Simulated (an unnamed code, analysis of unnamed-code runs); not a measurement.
# Levels of the substitutional impurity Ni_Mg in MgH2 (P4_2/mnm)

Aim: at which Fermi levels does Ni_Mg in MgH2 (P4_2/mnm) change its charge? The model is a cell of 72 host atoms with 1 Mg taken out and 1 Ni put in.

Method: place-levels on PBEsol+U runs: charge-transition levels and formation energies with image-charge correction and potential alignment at the atomic sites, in the unnamed code.

## 1. The structure

The cell holds 72 atoms: 23 Mg, 48 H and 1 Ni. Its edges and angles: a = 8.954 Å, b = 8.954 Å, c = 9.023 Å, α = 90.0°, β = 90.0°, γ = 90.0°. It derives from MgH2 (space group P4_2/mnm). Nearest the centre at fractional (0.500, 0.500, 0.667): Ni68 at 0.00 Å, H71 at 1.93 Å, H15 at 1.93 Å, H28 at 1.95 Å, H48 at 1.95 Å, H34 at 1.95 Å, H54 at 1.95 Å, Mg62 at 3.01 Å.

The host's dielectric constants go in as inputs: (4.16, 4.16, 4.21) for the electrons alone, (11.89, 11.89, 8.50) with the ions, computed on the host (DFPT, PBEsol).

The cell's shortest repeat is 9.0 Å.

## 2. What was run first

A transition level is the Fermi level at which two charge states cost the same, so each charge needs its own total energy, at its own relaxed structure.

Random displacements of about 0.05 Å break the site symmetry at the start, so that the relaxation can reach a distorted minimum if there is one. Forces are taken at the zone centre alone. The cell holds 1 electron fewer than the neutral one, with a uniform background that keeps it neutral on the whole. The electron count is odd, so at least one spin is unpaired; this run locks the moment at 1 μB.

The sampling was tested on the host first: at the k-points planned (1x1x1 Gamma-centred) its energy lies 0.018 eV an atom from the dense-mesh value, under the bound of 0.02 eV set for this test; that bounds the host's error, not the defect's.

One of the inputs; charge, spin and start change from state to state.

Contents of qp1_M1.relax_smeared/input.yaml:

```yaml
crystal:
  lattice:
    - [8.95437022, 0.0, 0.0]
    - [0.0, 8.95437022, 0.0]
    - [0.0, 0.0, 9.02322211]
  atoms:
    - { symbol: Mg, position: [0.25, 0.25, 0.16666667] }
    - { symbol: Mg, position: [0.0, 0.0, 0.0] }
[... 4 atom lines left out ...]
    - { symbol: Mg, position: [0.25, 0.25, 0.5] }
[... 5 atom lines left out ...]
    - { symbol: Mg, position: [0.25, 0.25, 0.83333333] }
[... 1 atom line left out ...]
    - { symbol: H, position: [0.34777188, 0.34777188, 0.66666667] }
[... 9 atom lines left out ...]
    - { symbol: Mg, position: [0.25, 0.75, 0.5] }
[... 2 atom lines left out ...]
    - { symbol: H, position: [0.40222812, 0.59777188, 0.5] }
[... 2 atom lines left out ...]
    - { symbol: Mg, position: [0.25, 0.75, 0.83333333] }
[... 1 atom line left out ...]
    - { symbol: H, position: [0.34777188, 0.84777188, 0.66666667] }
    - { symbol: H, position: [0.40222812, 0.59777188, 0.83333333] }
    - { symbol: H, position: [0.15222812, 0.65222812, 0.66666667] }
[... 7 atom lines left out ...]
    - { symbol: Mg, position: [0.75, 0.25, 0.5] }
[... 4 atom lines left out ...]
    - { symbol: H, position: [0.59777188, 0.40222812, 0.5] }
    - { symbol: Mg, position: [0.75, 0.25, 0.83333333] }
[... 1 atom line left out ...]
    - { symbol: H, position: [0.84777188, 0.34777188, 0.66666667] }
[... 1 atom line left out ...]
    - { symbol: H, position: [0.65222812, 0.15222812, 0.66666667] }
    - { symbol: H, position: [0.59777188, 0.40222812, 0.83333333] }
[... 1 atom line left out ...]
    - { symbol: Mg, position: [0.5, 0.5, 0.0] }
[... 4 atom lines left out ...]
    - { symbol: Mg, position: [0.75, 0.75, 0.5] }
    - { symbol: Mg, position: [0.5, 0.5, 0.33333333] }
[... 5 atom lines left out ...]
    - { symbol: Ni, position: [0.5, 0.5, 0.66666667], spin: 1.0 }
[... 2 atom lines left out ...]
    - { symbol: H, position: [0.65222812, 0.65222812, 0.66666667] }
    - { symbol: H, position: [0.59777188, 0.90222812, 0.83333333] }
  host:
    repeats: [2, 2, 3]
    atoms:
      - { symbol: Mg, position: [0.5, 0.5, 0.5] }
      - { symbol: Mg, position: [0.0, 0.0, 0.0] }
      - { symbol: H, position: [0.69554375, 0.69554375, 0.0] }
      - { symbol: H, position: [0.80445625, 0.19554375, 0.5] }
      - { symbol: H, position: [0.30445625, 0.30445625, 0.0] }
      - { symbol: H, position: [0.19554375, 0.80445625, 0.5] }
total_charge: 1
basis:
  ecutwfc: 420
  xc_grid: 2
hamiltonian:
  xc: pbesol
  hubbard: { sites: [{ species: Ni, l: d, u_eff: 4.0 }] }
kpoints:
  mp_grid: { grid: [1, 1, 1] }
magnetization:
  spin_polarized: true
  initial_magnetization: 1
  spin_locking: { lock_magnetization: hard }
scf:
  occupations: { method: fermi_dirac, width: 0.01 }
  max_iter: 80
output:
  forces: true
  charged_corrections:
    epsilon: [4.16, 4.16, 4.21]
    static_epsilon: [11.89, 11.89, 8.5]
    defect_position: [0.5, 0.5, 0.666667]
relax:
  f_tol: 0.01
  max_steps: 80
  random_displacement: { amplitude: 0.05, seed: 9596 }
checkpoint:
  write: "../qp1_M1.relax_smeared.run"
  compress: false
  write_wavefunctions: true
  write_every: 100000
```

Started as:

```
$ dft run input.yaml --threads 4 --pin off --max-ram 7536MiB --backend cpu --events-out ev --progress --plain --runs-dir out
```

The run of this state that the levels use, under PBEsol+U (4 eV):

Contents of qp1_M1.point/input.yaml:

```yaml
crystal:
  checkpoint: "../qp1_M1.relax_smeared.run"
  host: checkpoint
total_charge: 1
basis:
  ecutwfc: 420
  xc_grid: 2
hamiltonian:
  xc: pbesol
  hubbard: { sites: [{ species: Ni, l: d, u_eff: 4.0 }] }
kpoints:
  mp_grid: { grid: [1, 1, 1] }
magnetization:
  spin_polarized: true
  initial_magnetization: 1
  spin_locking: { lock_magnetization: hard }
scf:
  occupations: { method: fermi_dirac, width: 0.01 }
  max_iter: 80
output:
  forces: true
  eigenvalues: true
  charged_corrections:
    epsilon: [4.16, 4.16, 4.21]
    static_epsilon: [11.89, 11.89, 8.5]
    defect_position: [0.5, 0.5, 0.666667]
  eigenstates: { localisation: true }
  populations: true
  efg: {}
checkpoint:
  read: "../qp1_M1.relax_smeared.run"
  write: "../qp1_M1.point.run"
  compress: false
  write_wavefunctions: false
  write_every: 100000
```

Relaxations under PBEsol+U (4 eV) (U: Ni d 4.0 eV) at the zone centre alone; times on 4 threads of Arm Neoverse V2, shared host:

```
charge  moment (μB)  occupations    outcome  steps  largest displacement against the far atoms (Å)     time
     0            0  fermi-dirac  converged      9                                            0.40     29 s
     0            2  fermi-dirac  converged      5                                            0.24     48 s
    +1            1  fermi-dirac  converged     14                                            0.45  1.9 min
    +1            3  fermi-dirac  converged     18                                            0.75  3.8 min
```

Single points under PBEsol+U (4 eV) (U: Ni d 4.0 eV) at the zone centre alone; times on 4 threads of Arm Neoverse V2, shared host:

```
charge  moment (μB)  occupations    outcome   time
     0            0  fermi-dirac  converged  2.7 s
     0            2  fermi-dirac  converged   12 s
    +1            1  fermi-dirac  converged  9.7 s
    +1            3  fermi-dirac  converged  9.7 s
```

Distances (Å) from Ni68 to the nearest atoms after relaxation with PBEsol+U (4 eV):

```
charge  moment (μB)      1.      2.      3.      4.      5.      6.
     0            0  H 1.57  H 1.57  H 1.57  H 1.57  H 1.98  H 2.00
     0            2  H 1.72  H 1.72  H 1.72  H 1.72  H 1.72  H 1.73
    +1            1  H 1.54  H 1.54  H 1.55  H 1.55  H 1.71  H 1.71
    +1            3  H 1.68  H 1.68  H 1.68  H 1.68  H 1.72  H 1.72
```

## 3. place-levels, PBEsol+U

A charged cell interacts with its images and the background, and its potential has another zero than the host's. place-levels removes the first by a point-charge model, screened by the static dielectric constant since the ions have relaxed around the charge, and the second by comparing potentials at atoms far from the defect.

The host is a run of the defect-free crystal in the same cutoffs, grids and k-points, so that basis and sampling errors cancel in part in the differences. Its band edges come from a run of the primitive cell that searches the zone for them. The host is run in a cell of 18 atoms on a matching mesh.

Contents of levels.point.yaml:

```yaml
host:
  run: host.point.run
  levels_from: { run: edges.point.run }
states: [q0.point.run, q0_M2.point.run, qp1_M1.point.run, qp1_M3.point.run]
geometry_from:
  q0.point.run: q0.relax_smeared.run
  q0_M2.point.run: q0_M2.relax_smeared.run
  qp1_M1.point.run: qp1_M1.relax_smeared.run
  qp1_M3.point.run: qp1_M3.relax_smeared.run
  host.point.run: host.relax.run
epsilon: [4.16, 4.16, 4.21]
static_epsilon: [11.89, 11.89, 8.5]
vertical:
  - { from: qp1_M1.point.run, to: qp1_M1.point_neutral.run }
  - { from: qp1_M3.point.run, to: qp1_M3.point_neutral.run }
```

Started as:

```
$ dft place-levels levels.point.yaml -- --threads 4 --pin off --max-ram 7536MiB
```

Numbers of over 12 decimals in the logs are rounded to 6 here.

Log:

```text
[... repeated set-up lines and file paths are left out, and long positions are rounded to six places ...]
(+1/0) 1.424 eV above the valence edge, 2.049 eV under the conduction edge
vertical +1 to 0: no energy, since no alignment is typed
  the change from vertical[0].from (qp1_M1.point.run) to vertical[0].to (qp1_M1.point_neutral.run): by its spins about the atoms it stands at 0.500 0.500 0.667, with an rms radius of about 2.1 Å (1.2 1.2 1.3 Å across the planes of the cell's vectors); [...]
vertical +1 to 0: no energy, since no alignment is typed
  the change from vertical[1].from (qp1_M3.point.run) to vertical[1].to (qp1_M3.point_neutral.run): by its potential at epsilon [4.16, 4.16, 4.21] it stands at 0.499 0.500 0.167, with an rms radius of about 3.7 Å (1.3 1.3 3.2 Å across the planes of the cell's [...]
  edges by pbesol of host.levels_from (edges.point.run), its mesh sampled to repeats of 26.86 Å (the valence edge +0.430 eV and the conduction edge -0.941 eV from those of the host's own run), gap 3.473 eV; the host is sampled to repeats of 8.95 Å
  the defect's cells are sampled to repeats of 8.95 Å, like sampling
  charge +1: -50545.5592 eV with its correction of +0.230 eV, at epsilon [11.89, 11.89, 8.5], aligned at sites: +0.0178 eV, mean over 37 atomic sites at or beyond 4.48 Å from the defect at [0.5000, 0.5000, 0.6667], with -0.005596 for the charge's moments and [...]
  charge 0: +0.000 eV for its dipole among its images, +0.000 omitted
  charge +1: states[3] (qp1_M3.point.run) stands 1.690 eV higher, with a moment of 3.00 μB against 1.00
  charge 0: states[0] (q0.point.run) stands 0.530 eV higher, with a moment of 0.00 μB against 2.00
  of states[2] (qp1_M1.point.run): its only k-point is the zone centre, where a defect's energies can be off by tenths of an eV or more: see "From the zone centre to a mesh" in the quickstart; [...]
  of states[1] (q0_M2.point.run): its only k-point is the zone centre, where a defect's energies can be off by tenths of an eV or more: see "From the zone centre to a mesh" in the quickstart; [...]
  of states[3] (qp1_M3.point.run): it parts from the run at its places by a charge that spreads by about 3.2 Å along one vector (1.6 Å or more is wide), by its potential at epsilon [4.16, 4.16, 4.21], taken for that of held ions (one typed too small widens [...]
  of states[0] (q0.point.run): its only k-point is the zone centre, where a defect's energies can be off by tenths of an eV or more: see "From the zone centre to a mesh" in the quickstart; [...]
  of vertical[0].from (qp1_M1.point.run): its only k-point is the zone centre, where a defect's energies can be off by tenths of an eV or more: see "From the zone centre to a mesh" in the quickstart; [...]
  of vertical[0].to (qp1_M1.point_neutral.run): its only k-point is the zone centre, where a defect's energies can be off by tenths of an eV or more: see "From the zone centre to a mesh" in the quickstart; [...]
  of vertical[1].from (qp1_M3.point.run): its only k-point is the zone centre, where a defect's energies can be off by tenths of an eV or more: see "From the zone centre to a mesh" in the quickstart; [...]
  vertical[1].to (qp1_M3.point_neutral.run): levels filled in part (TS 0.034 eV): its energy is of no whole electron's
  of vertical[1].to (qp1_M3.point_neutral.run): its only k-point is the zone centre, where a defect's energies can be off by tenths of an eV or more: see "From the zone centre to a mesh" in the quickstart; [...]
```

Elapsed: 0.38 s, on 4 threads of Arm Neoverse V2, shared host.

Levels between the charges placed, in eV above the valence top:

```
          gap (eV)  (+1/0)
PBEsol+U      3.47    1.42
```

Corrections by state:

```
charge  moment (μB)  image terms and alignment (eV)  band filling (eV)                                 ε used  over the lowest of its charge, as the program ranks them, band filling apart (eV)
    +1          1.0                           0.230                  -  principal values (8.50, 11.89, 11.89)                                                                              0.000
     0          2.0                           0.000                  -                                      -                                                                              0.000
    +1          3.0                           0.327                  -  principal values (8.50, 11.89, 11.89)                                                                              1.690
     0          0.0                           0.000                  -                                      -                                                                              0.530
```

The charged structures listed were also run neutral, and place-levels reads from each pair, by the potential or the spins, how wide the charge is by which they differ; that can be the carrier of either run.

```
charge  rms radius (Å)  spread where it is widest against the cell (Å)  wide from (Å)  reading
    +1             2.1                                            1.31           1.56   narrow
```

The neutral runs of these pairs need not share the spin of the lowest neutral state, and very wide values only mean spread over the cell.

From the program's caveats on the states, each cut to its opening words:

- charge +1 (1 μB), 0 (2 μB), +1 (3 μB), 0: its only k-point is the zone centre, where a defect's energies can be off by tenths of an eV or more
- charge +1 (1 μB): its alignment with the host at atomic sites is doubtful: the mean over the far sites moves by +0.0591 eV from their farther parts to their nearer, more than [...]
- charge +1 (1 μB): its displacements don't fall off away from the defect: farther atoms stand 0.026 Å off the host's places
- charge +1 (1 μB), 0 (2 μB), +1 (3 μB): flagged: stability check not made
- charge 0 (2 μB): its displacements don't fall off away from the defect: farther atoms stand 0.012 Å off the host's places
- charge +1 (3 μB): it parts from the run at its places by a charge that spreads by about 3.2 Å along one vector (1.6 Å or more is wide), by its potential at epsilon [4.16, 4.16, [...]
- charge +1 (3 μB): its alignment with the host at atomic sites is doubtful: the mean over the far sites moves by -0.3082 eV from their farther parts to their nearer, more than [...]
- charge +1 (3 μB): the far atoms show a dipole or second moment of the defect's charge, for which the correction takes or leaves out 0.263 eV: further moments aren't read, and [...]
- charge +1 (3 μB): its moments differ from the host's by 2.4 Bohr magnetons in all (their sizes sum to 2.4), and by over 0.25 at 2 of the sites, 2 far from the defect: check that [...]
- charge +1 (3 μB): its displacements don't fall off away from the defect: farther atoms stand 0.019 Å off the host's places
- charge 0: its displacements don't fall off away from the defect: farther atoms stand 0.029 Å off the host's places

## 4. A changed set-up

A choice is tested by changing it alone.

levels.try1.yaml is levels.point.yaml with these lines changed:

```diff
-epsilon: [4.16, 4.16, 4.21]
-static_epsilon: [11.89, 11.89, 8.5]
+epsilon: 500.0
+static_epsilon: 500.0
```

Started as:

```
$ dft place-levels levels.try1.yaml -- --threads 4 --pin off --max-ram 7536MiB
```

Log:

```text
(+1/0) 1.540 eV above the valence edge, 1.933 eV under the conduction edge
vertical +1 to 0: no energy, since no alignment is typed
vertical +1 to 0: no energy, since no alignment is typed
[...]
[... the lines on each state left out ...]
```

The job ended after 0.38 s (4 threads of Arm Neoverse V2, shared host).

The change: a very large dielectric constant, which removes the point-charge term and changes the alignment.

Levels in eV above the valence top; the changed ones are not the defect's:

```
           gap (eV)  (+1/0)
  changed      3.47    1.54
as set up      3.47    1.42
```

The largest shift is 0.12 eV.

## 5. Results

```
gap of the host                                                          : 3.47 eV (PBEsol+U)
level (plus 1/0)                                                         : 1.42 eV above the valence top
lowest of the charges placed, just above the valence top (0.02 eV)       : +1
lowest of the charges placed, just below the conduction bottom (0.02 eV) : 0
```

**Reading.** Of the charges placed (0 and +1), the lowest changes at 1.42 eV (+1/0) above the valence top, in a gap of 3.47 eV. Charges above +1 and below 0 were not placed, so these runs say nothing of levels that involve them. States placed: +1 at 1 μB and 3 μB; 0 at 2 μB and 0 μB. Other spin states or structures, where not listed, weren't placed. The program doubts the alignment of potentials for at least one state, a sign that the cell is small. Limits: sampling at the zone centre alone can move energies of charged and open-shell states by tenths of an eV or more in cells of this size; the images are only 9.0 Å apart; the impurity's levels and spin depend on the U chosen (Ni d 4.0 eV).

[Logs are printed without paths, hosts, clocks, repeated set-up lines and the standing remarks that a program may print on its own settings, such as how far it seeks lower states.]

[Hosts, paths, dates, database ids (printed as entryN), source tags and the programs' standing remarks are cut or masked in the printed files.]

[Where a table of states has a column of steps, it counts the stored structures, which are thinned; the runs took as many ionic steps or more.]

[A defect's name tells the site on which it was built; relaxed atoms can leave that site.]

[For some hosts the program warned that the k-mesh of the response run may be too coarse for force constants and the static dielectric constant; such warnings are not shown here.]
